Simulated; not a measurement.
## Ge (P6_3/mmc, 4 atoms in the cell): heat capacity C_V against temperature, fitted and tested on a withheld row

This is not the structure that Ge takes at ambient pressure and room temperature (diamond type); it is a model or a phase of other conditions.

System: Ge (P6_3/mmc, 4 atoms in the cell), 4 Ge in the cell. Cell as run: a = 3.791, b = 3.791, c = 6.263 Å, angles 90.0, 90.0, 120.0°, 4 atoms. From the study “Ge (P6_3mc, 4 atoms in the cell): from the cell to its phonons”.

Method: DFT PBEsol, scalar-relativistic, plane waves, PAW; PAW set soft_1. Settings shared by all rows: cutoff 420 eV, 12×12×8 k-mesh, 3×3×2 q-mesh, Methfessel-Paxton occupations, smearing width 0.2 eV, PAW set soft 1. The program's warnings: phonon interpolation lacks quadrupole term and symmetry narrowed by fft grid. These are harmonic frequencies at zero temperature: anharmonic shifts, linewidths and thermal expansion are left out.

Harmonic thermodynamic functions per atom, from the density of states. Interpolated from a 3×3×2 q mesh.

Results; the value marked ? is withheld:

| temperature (K) | heat capacity C_V (J/mol-atom/K) |
| --- | --- |
| 0 | 0.00 |
| 50 | 11.80 |
| 100 | 19.71 |
| 200 | 23.42 |
| 300 | 24.24 |
| 400 | 24.54 |
| 500 | 24.69 |
| 600 | 24.76 |
| 700 | 24.81 |
| 800 | 24.84 |
| 900 | 24.86 |
| 1000 | ? |

**Question.** Fit the rows given and predict the heat capacity C_V at temperature = 1000 K.

**Law.** At high temperature the harmonic heat capacity approaches 3R as C_V = 3R (1 − Θ²/20T² + b/T⁴), a parabola in 1/T², with Θ the second-moment Debye temperature. Only rows above 0.85 × 3R are used. In symbols, C_V = c0 + c1 w + c2 w², w = 10⁴/T², with heat capacity C_V in J/mol-atom/K.

**Fit.** Least squares on 8 rows gives c0 = 24.9411, c1 = -6.4829 and c2 = 1.5923.

| temperature (K) | w | computed | fit | computed − fit |
| --- | --- | --- | --- | --- |
| 200 | 0.25 | 23.42 | 23.420 | 0.000 |
| 300 | 0.11111 | 24.24 | 24.240 | 0.000 |
| 400 | 0.0625 | 24.54 | 24.542 | -0.002 |
| 500 | 0.04 | 24.69 | 24.684 | 0.006 |
| 600 | 0.027778 | 24.76 | 24.762 | -0.002 |
| 700 | 0.020408 | 24.81 | 24.809 | 0.001 |
| 800 | 0.015625 | 24.84 | 24.840 | 0.000 |
| 900 | 0.012346 | 24.86 | 24.861 | -0.001 |

The intercept, 24.94, stands against 3R = 24.94 J/(mol K). From the linear term, Θ = √(−20 × 10⁴ c1 / c0) = 228 K.

**Prediction.** At temperature = 1000 K, w = 0.01, so the law predicts 24.876 J/mol-atom/K. The computed value is 24.88 J/mol-atom/K, within one unit of its last digit of the prediction. The row lies beyond the fitted rows, so this is an extrapolation. The miss is of the size of the rounding of the printed values.

Measured cost: 26 min on 4 threads of Arm Neoverse V1, shared host (DFPT phonons, PBEsol, Ge, 4 atoms, k-mesh 12×12×8, cutoff 420 eV, q-mesh 3×3×2).

[Hosts, paths, dates, database ids (printed as entryN), source tags and the programs' standing remarks are cut or masked in the printed files.]
